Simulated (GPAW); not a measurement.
# Cu3N (Pm-3m): G0W0 with GPAW, start to end

Wanted: ground state, empty states, screening and self-energy for Cu3N (Pm-3m).

Calculated with GPAW 26.7.0; PBE and many-body steps on it, plane waves.

The database entry behind the starting cell differs from later determinations by our own check (0.1 to 0.3 % short, probably kX units), so it need not match the best structure at ambient conditions.

**1. Set-up**

It takes space group Pm-3m (No. 221, cubic). Conventional cell: a = 3.807 Å, b = 3.807 Å, c = 3.807 Å, α = 90.00°, β = 90.00°, γ = 90.00°. Nearest to Cu lie 2 N at 1.90 Å. Nearest to N lie 6 Cu at 1.90 Å. Farther neighbours and most contacts between anions are not listed.

The cell and positions come from the Crystallography Open Database and are kept as given unless a step says otherwise.

**2. Ground state**

This step: GPAW 26.7.0; DFT, PBE, plane waves, PAW.

The ground-state density comes first.

Input file run.py:

```python
import json
import numpy as np
from gpaw.mpi import world
from ase import Atoms
from gpaw import GPAW, PW, FermiDirac

atoms = Atoms(['Cu', 'Cu', 'Cu', 'N'],
    cell=[[3.8070000000, 0.0000000000, 0.0000000000],
      [0.0000000000, 3.8070000000, 0.0000000000],
      [0.0000000000, 0.0000000000, 3.8070000000]],
    scaled_positions=[[0.5000000000, 0.0000000000, 0.0000000000],
      [0.0000000000, 0.5000000000, 0.0000000000],
      [0.0000000000, 0.0000000000, 0.5000000000],
      [0.0000000000, 0.0000000000, 0.0000000000]],
    pbc=(True, True, True))
calc = GPAW(mode=PW(600),
    xc='PBE',
    kpts={'size': (6, 6, 6), 'gamma': True},
    occupations=FermiDirac(0.001),
    nbands=-8,
    convergence={'density': 1e-6, 'bands': -3},
    maxiter=100,
    txt='gs.txt')
atoms.calc = calc
res = {'energy': atoms.get_potential_energy()}
kpts = calc.get_ibz_k_points()
res['kpts'] = kpts
res['eigenvalues'] = [calc.get_eigenvalues(kpt=k) for k in range(len(kpts))]
res['n_electrons'] = calc.get_number_of_electrons()
calc.write('gs.gpw')

if world.rank == 0:
    with open('result.json', 'w') as f:
        json.dump(res, f, default=lambda x: x.tolist())
```

The run is started by

```sh
$ mpirun -n 4 gpaw python run.py
```

Numbers of over 12 decimals in the logs are rounded to 6 here.

What it wrote:

```text
__  _  _
 | _ |_)|_||  |
 |__||  | ||/\| - 26.7.0

Input parameters:
  mode=PW(ecut=600.0),
  convergence={'density': 1e-06, 'bands': -3},
  kpts=MonkhorstPack(size=(6, 6, 6), gamma=True),
  maxiter=100,
  nbands=-8,
  occupations=Occupations(name='fermi-dirac', width=0.001, fixmagmom=False),
  xc=XC(name='PBE')
  [... matrices ...]
Diagonalizing LCAO Hamiltonian
Converting LCAO to pw mode
   .--------.
  /|        |
 * |        |
 | |        |
 | |        |
 Cu.--------.
 |Cu       /
 N---Cu---*

Atoms  # Å, Bohr magnetons
|   | symbol |        x |        y |        z |    initial magnetic moments |
| 0 |     Cu | 1.903500 | 0.000000 | 0.000000 | ( 0.0000,  0.0000,  0.0000) |
| 1 |     Cu | 0.000000 | 1.903500 | 0.000000 | ( 0.0000,  0.0000,  0.0000) |
| 2 |     Cu | 0.000000 | 0.000000 | 1.903500 | ( 0.0000,  0.0000,  0.0000) |
| 3 |      N | 0.000000 | 0.000000 | 0.000000 | ( 0.0000,  0.0000,  0.0000) |

Unit cell  # Å
| periodic |        x |        y |        z |  lengths |    angles |
|      yes | 3.807000 | 0.000000 | 0.000000 | 3.807000 | 90.000000 |
|      yes | 0.000000 | 3.807000 | 0.000000 | 3.807000 | 90.000000 |
|      yes | 0.000000 | 0.000000 | 3.807000 | 3.807000 | 90.000000 |

Number of symmetries: 48
Symmetry operations  # r_c * U_cc + t_c -> r_c
|    | kind |            matrix            |
|  0 |  E   |  1, 0, 0,  0, 1, 0,  0, 0, 1 |
|  1 |  σ   |  1, 0, 0,  0, 1, 0,  0, 0,-1 |
|  2 |  σ   |  1, 0, 0,  0, 0, 1,  0, 1, 0 |
|  3 |  C4  |  1, 0, 0,  0, 0, 1,  0,-1, 0 |
|  4 |  C4  |  1, 0, 0,  0, 0,-1,  0, 1, 0 |
|  5 |  σ   |  1, 0, 0,  0, 0,-1,  0,-1, 0 |
|  6 |  σ   |  1, 0, 0,  0,-1, 0,  0, 0, 1 |
|  7 |  C2  |  1, 0, 0,  0,-1, 0,  0, 0,-1 |
|  8 |  σ   |  0, 1, 0,  1, 0, 0,  0, 0, 1 |
|  9 |  C2  |  0, 1, 0,  1, 0, 0,  0, 0,-1 |
| 10 |  C3  |  0, 1, 0,  0, 0, 1,  1, 0, 0 |
| 11 |  S6  |  0, 1, 0,  0, 0, 1, -1, 0, 0 |
| 12 |  S6  |  0, 1, 0,  0, 0,-1,  1, 0, 0 |
| 13 |  C3  |  0, 1, 0,  0, 0,-1, -1, 0, 0 |
| 14 |  C4  |  0, 1, 0, -1, 0, 0,  0, 0, 1 |
| 15 |  S4  |  0, 1, 0, -1, 0, 0,  0, 0,-1 |
| 16 |  C3  |  0, 0, 1,  1, 0, 0,  0, 1, 0 |
| 17 |  S6  |  0, 0, 1,  1, 0, 0,  0,-1, 0 |
| 18 |  σ   |  0, 0, 1,  0, 1, 0,  1, 0, 0 |
| 19 |  C4  |  0, 0, 1,  0, 1, 0, -1, 0, 0 |
| 20 |  C2  |  0, 0, 1,  0,-1, 0,  1, 0, 0 |
| 21 |  S4  |  0, 0, 1,  0,-1, 0, -1, 0, 0 |
| 22 |  S6  |  0, 0, 1, -1, 0, 0,  0, 1, 0 |
| 23 |  C3  |  0, 0, 1, -1, 0, 0,  0,-1, 0 |
| 24 |  S6  |  0, 0,-1,  1, 0, 0,  0, 1, 0 |
| 25 |  C3  |  0, 0,-1,  1, 0, 0,  0,-1, 0 |
| 26 |  C4  |  0, 0,-1,  0, 1, 0,  1, 0, 0 |
| 27 |  σ   |  0, 0,-1,  0, 1, 0, -1, 0, 0 |
| 28 |  S4  |  0, 0,-1,  0,-1, 0,  1, 0, 0 |
| 29 |  C2  |  0, 0,-1,  0,-1, 0, -1, 0, 0 |
| 30 |  C3  |  0, 0,-1, -1, 0, 0,  0, 1, 0 |
| 31 |  S6  |  0, 0,-1, -1, 0, 0,  0,-1, 0 |
| 32 |  C4  |  0,-1, 0,  1, 0, 0,  0, 0, 1 |
| 33 |  S4  |  0,-1, 0,  1, 0, 0,  0, 0,-1 |
| 34 |  S6  |  0,-1, 0,  0, 0, 1,  1, 0, 0 |
| 35 |  C3  |  0,-1, 0,  0, 0, 1, -1, 0, 0 |
| 36 |  C3  |  0,-1, 0,  0, 0,-1,  1, 0, 0 |
| 37 |  S6  |  0,-1, 0,  0, 0,-1, -1, 0, 0 |
| 38 |  σ   |  0,-1, 0, -1, 0, 0,  0, 0, 1 |
| 39 |  C2  |  0,-1, 0, -1, 0, 0,  0, 0,-1 |
| 40 |  σ   | -1, 0, 0,  0, 1, 0,  0, 0, 1 |
| 41 |  C2  | -1, 0, 0,  0, 1, 0,  0, 0,-1 |
| 42 |  C2  | -1, 0, 0,  0, 0, 1,  0, 1, 0 |
| 43 |  S4  | -1, 0, 0,  0, 0, 1,  0,-1, 0 |
| 44 |  S4  | -1, 0, 0,  0, 0,-1,  0, 1, 0 |
| 45 |  C2  | -1, 0, 0,  0, 0,-1,  0,-1, 0 |
| 46 |  C2  | -1, 0, 0,  0,-1, 0,  0, 0, 1 |
| 47 |  i   | -1, 0, 0,  0,-1, 0,  0, 0,-1 |

BZ-sampling:
  Number of BZ points: 216
  Number of IBZ points: 20

  Monkhorst-Pack size: [6, 6, 6]
  Monkhorst-Pack shift: [0.083333, 0.083333, 0.083333]

K-points  # in reciprocal-cell coordinates
|     |                                coordinates |     weight |
|   0 | (  0.00000000,   0.00000000,   0.00000000) | 0.00462963 |
|   1 | (  0.16666667,   0.00000000,   0.00000000) | 0.02777778 |
|   2 | (  0.16666667,   0.16666667,   0.00000000) | 0.05555556 |
|   3 | (  0.16666667,   0.16666667,   0.16666667) | 0.03703704 |
|   4 | (  0.33333333,   0.00000000,   0.00000000) | 0.02777778 |
|   5 | (  0.33333333,   0.16666667,   0.00000000) | 0.11111111 |
|   6 | (  0.33333333,   0.16666667,   0.16666667) | 0.11111111 |
|   7 | (  0.33333333,   0.33333333,   0.00000000) | 0.05555556 |
|   8 | (  0.33333333,   0.33333333,   0.16666667) | 0.11111111 |
|   9 | (  0.33333333,   0.33333333,   0.33333333) | 0.03703704 |
| ... |                                            |            |
|  19 | (  0.50000000,   0.50000000,   0.50000000) | 0.00462963 |

Plane wave coefficients: 1856
Cutoff: 600.0 eV

Spin-components: 1 (collinear spins)
Bands:           27
Projectors:      23
Spin-degeneracy: 2
Datatype:        complex128

  Storage: CPU
  Wave functions: 15_888_960 bytes (3_972_240 per core)
  Projectors: 14_123_520 bytes (3_530_880 per core)
  [... matrices ...]
Parallelization:
  kpt:    4
  domain: 1
  band:   1

Density:
  Valence electrons: 38.0
  Components: 1
  Grid points: [24 24 24]
  Charge: 0.0  # |e|

Potential:
  Grid points: [24 24 24]

species:
  Cu:
    name:    Copper
    Z:       29.0
    valence: 11
    core:    18
    charge:  0.0  # [|e|]
    compensation charges:
      type: gauss
      rc: 0.33  # [Å]
      lmax: 2
    cutoffs:
      filter: 2.06  # [Å]
      core: 2.43  # [Å]
    projectors
    | kind |    occ | energy [eV] | rcut [Å] |
    |   4s |  1.000 |      -4.609 |    1.164 |
    |   4p |  0.000 |      -0.698 |    1.164 |
    |   3d | 10.000 |      -5.039 |    1.058 |
    |    s |        |      22.603 |    1.164 |
    |    p |        |      26.513 |    1.164 |
    |    d |        |      22.172 |    1.058 |

    Using partial waves for Cu as LCAO basis

  N:
    name:    Nitrogen
    Z:       7.0
    valence: 5
    core:    2
    charge:  0.0  # [|e|]
    compensation charges:
      type: gauss
      rc: 0.18  # [Å]
      lmax: 2
    cutoffs:
      filter: 1.11  # [Å]
      core: 0.96  # [Å]
    projectors
    | kind |    occ | energy [eV] | rcut [Å] |
    |   2s |  2.000 |     -18.583 |    0.603 |
    |   2p |  3.000 |      -7.089 |    0.529 |
    |    s |        |       8.629 |    0.603 |
    |    p |        |      20.123 |    0.529 |
    |    d |        |       0.000 |    0.577 |

    Using partial waves for N as LCAO basis

Reference energy: -136546.077028  # eV

eigensolver:
  PPCG
  Converge bands: -3
  niter=2

density mixing:
  MSR1-Mixer
  Pratt-step length: 0.05
  Maximum mixing coefficient: 0.75
  Old densities: 10
  SVD Regularization: 0.005
  Good broyden scale: 1.0
  Trust region scale: 1.0
  Backstep threshold: 4.0
  History deletion threshold: 6.0
  Fourier metric: weight=20.0, sigma=0.015

occupation numbers:
  Fermi-Dirac:
    width: 0.0010  # eV

poisson solver:
  ecut: 4800.0  # eV

xc functional:
  name: PBE with 2 nearest neighbor stencil

Initialization done in: 2.225 s

convergence criteria:
- Maximum integral of absolute [dens]ity change: 1e-06 electrons / valence electron
- Maximum [total energy] change in last 3 cyles: 0.0005 eV / valence electron
- Maximum integral of absolute [eigenst]ate change: 4e-08 eV^2 / valence electron
maximum number of iterations: 100

SCF iterations
|iter     |     time |      energy | eigst |  dens |
|iter:   1|  |  -22.515483 | +0.55 |       |
|iter:   2|  |  -20.636700 | -1.32 | -0.91 |
|iter:   3|  |  -18.093261 | -0.78 | -1.05 |
|iter:   4|  |  -18.017805 | -2.25 | -1.66 |
|iter:   5|  |  -17.982481 | -2.75 | -1.86 |
|iter:   6|  |  -17.981038 | -4.05 | -2.63 |
|iter:   7|  |  -17.981053c| -5.36 | -3.24 |
|iter:   8|  |  -17.981067c| -5.65 | -3.59 |
|iter:   9|  |  -17.981067c| -7.48c| -4.35 |
|iter:  10|  |  -17.981067c| -8.03c| -4.72 |
|iter:  11|  |  -17.981067c| -9.13c| -5.79 |
|iter:  12|  |  -17.981067c| -9.58c| -6.11c|

Converged in 12 steps
SCF loop duration: 3.829 s (0.319 s/step)
Energy contributions relative to reference atoms: (reference = -136546.077028)
  [... matrices ...]
Energy contributions:
  Kinetic:         -16.030945
  Coulomb:           9.392252
  Zero:              0.124620
  External:          0.000000
  Xc:              -11.466993
  Entropy:          -0.000000
  Spinorbit:         0.000000
  ----------------------------
  Free energy:     -17.981067
  Extrapolated:    -17.981067

dipole moment: (-25.932685, -25.932685, -25.932685)  # |e|*Ang

Fermi level: 5.691
Eigenvalues  # (at kpt = [0.000, 0.000, 0.000])
| band index |      eig [eV] | occ [0-2] |
|          0 |       -11.336 |     2.000 |
|        ... |               |           |
|         11 |         2.998 |     2.000 |
|         12 |         3.183 |     2.000 |
|         13 |         3.183 |     2.000 |
|         14 |         3.183 |     2.000 |
|         15 |         3.715 |     2.000 |
|         16 |         3.715 |     2.000 |
|         17 |         3.715 |     2.000 |
|         18 |         3.758 |     2.000 |
|         19 |         6.565 |     0.000 |
|         20 |        10.857 |     0.000 |
|         21 |        10.857 |     0.000 |
|         22 |        12.158 |     0.000 |
|         23 |        12.158 |     0.000 |
|         24 |        12.158 |     0.000 |
|         25 |        17.822 |     0.000 |
|         26 |        17.822 |     0.000 |

Gap: 0.170 eV
Transition (v -> c):
  (s=0, k=19, n=18, [0.50, 0.50, 0.50]) -> (s=0, k=16, n=19, [0.50, 0.50, 0.00])
Direct/indirect transitions are different
Direct gap: 0.715 eV
Transition at: (s=0, k=18, n=18, [0.50, 0.50, 0.33])
# Writing to gs.gpw (mode='')
  [... matrices ...]
```

Elapsed: 7.7 s, on 4 MPI ranks of Intel Xeon Platinum 8559C (Emerald Rapids), shared host; peak memory 0.75 GiB; 30 s of CPU time.

This step gave:

- total energy: -17.98 eV
- gap: 0.1697 eV
- k of the valence top: 0.5, 0.5, 0.5
- k of the conduction bottom: 0.5, 0.5, 0
- least direct gap: 0.7155 eV

The gap is indirect, with the least direct gap 0.55 eV higher.

**3. Bands along the symmetry lines**

The cheap functional maps the bands first; the places of the edges decide which points the dearer methods must see.

Input file run.py:

```python
import json
import numpy as np
from gpaw.mpi import world
from gpaw import GPAW

path = [[0.000000, 0.000000, 0.000000],
    [0.000000, 0.062500, 0.000000],
    [0.000000, 0.125000, 0.000000],
    [0.000000, 0.187500, 0.000000],
    [0.000000, 0.250000, 0.000000],
    [0.000000, 0.312500, 0.000000],
    [0.000000, 0.375000, 0.000000],
    [0.000000, 0.437500, 0.000000],
    [0.000000, 0.500000, 0.000000],
    [0.062500, 0.500000, 0.000000],
    [0.125000, 0.500000, 0.000000],
    [0.187500, 0.500000, 0.000000],
    [0.250000, 0.500000, 0.000000],
    [0.312500, 0.500000, 0.000000],
    [0.375000, 0.500000, 0.000000],
    [0.437500, 0.500000, 0.000000],
    [0.500000, 0.500000, 0.000000],
    [0.437500, 0.437500, 0.000000],
    [0.375000, 0.375000, 0.000000],
    [0.312500, 0.312500, 0.000000],
    [0.250000, 0.250000, 0.000000],
    [0.187500, 0.187500, 0.000000],
    [0.125000, 0.125000, 0.000000],
    [0.062500, 0.062500, 0.000000],
    [0.000000, 0.000000, 0.000000],
    [0.062500, 0.062500, 0.062500],
    [0.125000, 0.125000, 0.125000],
    [0.187500, 0.187500, 0.187500],
    [0.250000, 0.250000, 0.250000],
    [0.312500, 0.312500, 0.312500],
    [0.375000, 0.375000, 0.375000],
    [0.437500, 0.437500, 0.437500],
    [0.500000, 0.500000, 0.500000],
    [0.437500, 0.500000, 0.437500],
    [0.375000, 0.500000, 0.375000],
    [0.312500, 0.500000, 0.312500],
    [0.250000, 0.500000, 0.250000],
    [0.187500, 0.500000, 0.187500],
    [0.125000, 0.500000, 0.125000],
    [0.062500, 0.500000, 0.062500],
    [0.000000, 0.500000, 0.000000],
    [0.500000, 0.500000, 0.500000],
    [0.500000, 0.500000, 0.437500],
    [0.500000, 0.500000, 0.375000],
    [0.500000, 0.500000, 0.312500],
    [0.500000, 0.500000, 0.250000],
    [0.500000, 0.500000, 0.187500],
    [0.500000, 0.500000, 0.125000],
    [0.500000, 0.500000, 0.062500],
    [0.500000, 0.500000, 0.000000]]
calc = GPAW('gs.gpw').fixed_density(kpts=path,
    symmetry='off',
    nbands=29,
    convergence={'bands': 25},
    txt='bands.txt')
res = {}
kpts = calc.get_ibz_k_points()
res['kpts'] = kpts
res['eigenvalues'] = [calc.get_eigenvalues(kpt=k) for k in range(len(kpts))]
res['n_electrons'] = calc.get_number_of_electrons()

if world.rank == 0:
    with open('result.json', 'w') as f:
        json.dump(res, f, default=lambda x: x.tolist())
```

The run is started by

```sh
$ mpirun -n 4 gpaw python run.py
```

What it wrote:

```text
Diagonalizing LCAO Hamiltonian
Converting LCAO to pw mode
convergence criteria:
- Maximum integral of absolute [eigenst]ate change: 4e-08 eV^2 / valence electron
maximum number of iterations: 100

SCF iterations
|iter     |     time |      energy | eigst |  dens |
|iter:   1|  |             | +0.38 |       |
|iter:   2|  |             | -0.49 |       |
|iter:   3|  |             | -1.12 |       |
|iter:   4|  |             | -3.84 |       |
|iter:   5|  |             | -5.10 |       |
|iter:   6|  |             | -6.14 |       |
|iter:   7|  |             | -7.10 |       |
|iter:   8|  |             | -7.97c|       |
SCF steps: 8
  __  _  _
 | _ |_)|_||  |
 |__||  | ||/\| - 26.7.0

Input parameters:
  mode=PW(ecut=600.0),
  convergence={'bands': 25},
  gpts=array([24, 24, 24]),
  kpts=KPoints(kpts=array([[0.    , 0.    , 0.    ],
         [0.    , 0.0625, 0.    ],
         [0.    , 0.125 , 0.    ],
         [0.    , 0.1875, 0.    ],
         [0.    , 0.25  , 0.    ],
         [0.    , 0.3125, 0.    ],
         [0.    , 0.375 , 0.    ],
         [0.    , 0.4375, 0.    ],
[...]
[0.0625, 0.5   , 0.    ],
[...]
[0.1875, 0.5   , 0.    ],
[...]
[0.3125, 0.5   , 0.    ],
[...]
[0.4375, 0.5   , 0.    ],
[...]
[0.4375, 0.4375, 0.    ],
[...]
[0.3125, 0.3125, 0.    ],
[...]
[0.1875, 0.1875, 0.    ],
[...]
[0.0625, 0.0625, 0.    ],
[...]
[0.0625, 0.0625, 0.0625],
[...]
[0.1875, 0.1875, 0.1875],
[...]
[0.3125, 0.3125, 0.3125],
[...]
[0.4375, 0.4375, 0.4375],
[...]
[0.4375, 0.5   , 0.4375],
[...]
[0.3125, 0.5   , 0.3125],
[...]
[0.1875, 0.5   , 0.1875],
[...]
[0.0625, 0.5   , 0.0625],
[...]
[0.5   , 0.5   , 0.4375],
[...]
[0.5   , 0.5   , 0.3125],
         [0.5   , 0.5   , 0.25  ],
         [0.5   , 0.5   , 0.1875],
         [0.5   , 0.5   , 0.125 ],
         [0.5   , 0.5   , 0.0625],
         [0.5   , 0.5   , 0.    ]])),
  maxiter=100,
  nbands=29,
  occupations=Occupations(name='fermi-dirac', width=0.001, fixmagmom=False),
  parallel={},
  symmetry=Symmetry(point_group=False, time_reversal=False),
  xc=XC(name='PBE')
  [... matrices ...]
timing:  # [seconds]
  Total: 0.023  # ━━━━━━━━━━━━━━━━━━━━━━━━━━━━━━━━━━━━━━━━━━━━━━━━━━━━━━━━━━━
```

Elapsed: 9 s, on 4 MPI ranks; peak memory 0.82 GiB; 35 s of CPU time.

Numbers from this step:

```
gap                        : 0.1697 eV
k of the valence top       : 0.5, 0.5, 0.5
k of the conduction bottom : 0.5, 0.5, 0
least direct gap           : 0.7034 eV
```

The gap is 0.170 eV, as in the run before at this level.

Electronic bands along the path, in eV, zero at the top of the highest filled band:

| point | band 16 | band 17 | band 18 | band 19 | band 20 | band 21 | band 22 | band 23 |
| --- | --- | --- | --- | --- | --- | --- | --- | --- |
| Γ | -1.84 | -1.84 | -1.84 | -1.79 | 1.01 | 5.31 | 5.31 | 6.61 |
| halfway | -1.94 | -1.84 | -1.66 | -1.66 | 1.51 | 3.76 | 5.70 | 6.88 |
| X | -2.19 | -1.84 | -1.42 | -1.42 | 1.58 | 3.35 | 6.80 | 7.21 |
| halfway | -2.16 | -2.07 | -1.18 | -1.01 | 2.24 | 2.66 | 4.88 | 5.86 |
| M | -2.15 | -1.08 | -1.08 | -0.69 | 0.17 | 3.57 | 4.85 | 4.85 |
| halfway | -2.06 | -2.04 | -1.30 | -1.23 | 2.17 | 3.35 | 4.43 | 7.12 |
| Γ | -1.84 | -1.84 | -1.84 | -1.79 | 1.01 | 5.31 | 5.31 | 6.61 |
| halfway | -2.27 | -1.85 | -0.90 | -0.90 | 2.55 | 3.85 | 3.85 | 4.91 |
| R | -1.88 | 0.00 | 0.00 | 0.00 | 0.78 | 0.78 | 0.78 | 6.15 |
| halfway | -1.96 | -1.95 | -1.24 | -0.40 | 2.46 | 2.85 | 3.37 | 5.89 |
| X | -2.19 | -1.84 | -1.42 | -1.42 | 1.58 | 3.35 | 6.80 | 7.21 |
| jump to R | -1.88 | 0.00 | 0.00 | 0.00 | 0.78 | 0.78 | 0.78 | 6.15 |
| halfway | -2.05 | -0.92 | -0.92 | -0.28 | 0.42 | 3.06 | 3.06 | 5.48 |
| M | -2.15 | -1.08 | -1.08 | -0.69 | 0.17 | 3.57 | 4.85 | 4.85 |

**4. Empty states on the mesh, 4×4×4 mesh, 830 bands**

The sums over transitions need many empty states on a uniform mesh; this step solves for them.

Input file run.py:

```python
import json
import numpy as np
from gpaw.mpi import world
from gpaw import GPAW

calc = GPAW('gs.gpw').fixed_density(kpts={'size': (4, 4, 4), 'gamma': True},
    parallel={'domain': 1, 'band': 1},
    txt='nscf.txt')
calc.diagonalize_full_hamiltonian(nbands=830)
calc.write('full.gpw', mode='all')
res = {}
kpts = calc.get_ibz_k_points()
res['kpts'] = kpts
res['eigenvalues'] = [calc.get_eigenvalues(kpt=k) for k in range(len(kpts))]
res['n_electrons'] = calc.get_number_of_electrons()

if world.rank == 0:
    with open('result.json', 'w') as f:
        json.dump(res, f, default=lambda x: x.tolist())
```

The run is started by

```sh
$ mpirun -n 4 gpaw python run.py
```

What it wrote:

```text
Diagonalizing LCAO Hamiltonian
Converting LCAO to pw mode
convergence criteria:
- Maximum integral of absolute [eigenst]ate change: 4e-08 eV^2 / valence electron
maximum number of iterations: 100

SCF iterations
|iter     |     time |      energy | eigst |  dens |
|iter:   1|  |             | +0.15 |       |
|iter:   2|  |             | -1.33 |       |
|iter:   3|  |             | -3.15 |       |
|iter:   4|  |             | -4.32 |       |
|iter:   5|  |             | -5.54 |       |
|iter:   6|  |             | -6.57 |       |
|iter:   7|  |             | -7.47c|       |
SCF steps: 7
  __  _  _
 | _ |_)|_||  |
 |__||  | ||/\| - 26.7.0

Input parameters:
  mode=PW(ecut=600.0),
  convergence={'density': 1e-06, 'bands': -3},
  gpts=array([24, 24, 24]),
  kpts=MonkhorstPack(size=(4, 4, 4), gamma=True),
  maxiter=100,
  nbands=27,
  occupations=Occupations(name='fermi-dirac', width=0.001, fixmagmom=False),
  parallel={'domain': 1, 'band': 1},
  xc=XC(name='PBE')
Matrix size: 1839x1839
# Writing to full.gpw (mode='all')
  [... matrices ...]

timing:  # [seconds]
  Total: 13.100  # ━━━━━━━━━━━━━━━━━━━━━━━━━━━━━━━━━━━━━━━━━━━━━━━━━━━━━━━━━━
```

Elapsed: 18 s, on 4 MPI ranks; peak memory 1.9 GiB; 71 s of CPU time.

This step gave:

```yaml
gap: 0.1697 eV
k_of_the_valence_top: 0.5, 0.5, 0.5
k_of_the_conduction_bottom: 0.5, 0.5, 0
least_direct_gap: 0.7034 eV
k_points_computed: 10
lowest_point_of_the_top_converged_band_above_the_valence_top: 331.2457 eV
```

On this mesh the gap is 0.170 eV.

[end of part 1 of 2]

[Paths, hosts, dates, memory and timing lines, banners, echoed tables and standing remarks are left out of the program output.]

[Logs are printed without paths, hosts, clocks, repeated set-up lines and the standing remarks that a program may print on its own settings, such as how far it seeks lower states.]

[Runs of the session that timed out or met a known fault of the program may be left out.]

[Hosts, paths, dates, database ids (printed as entryN), source tags and the programs' standing remarks are cut or masked in the printed files.]
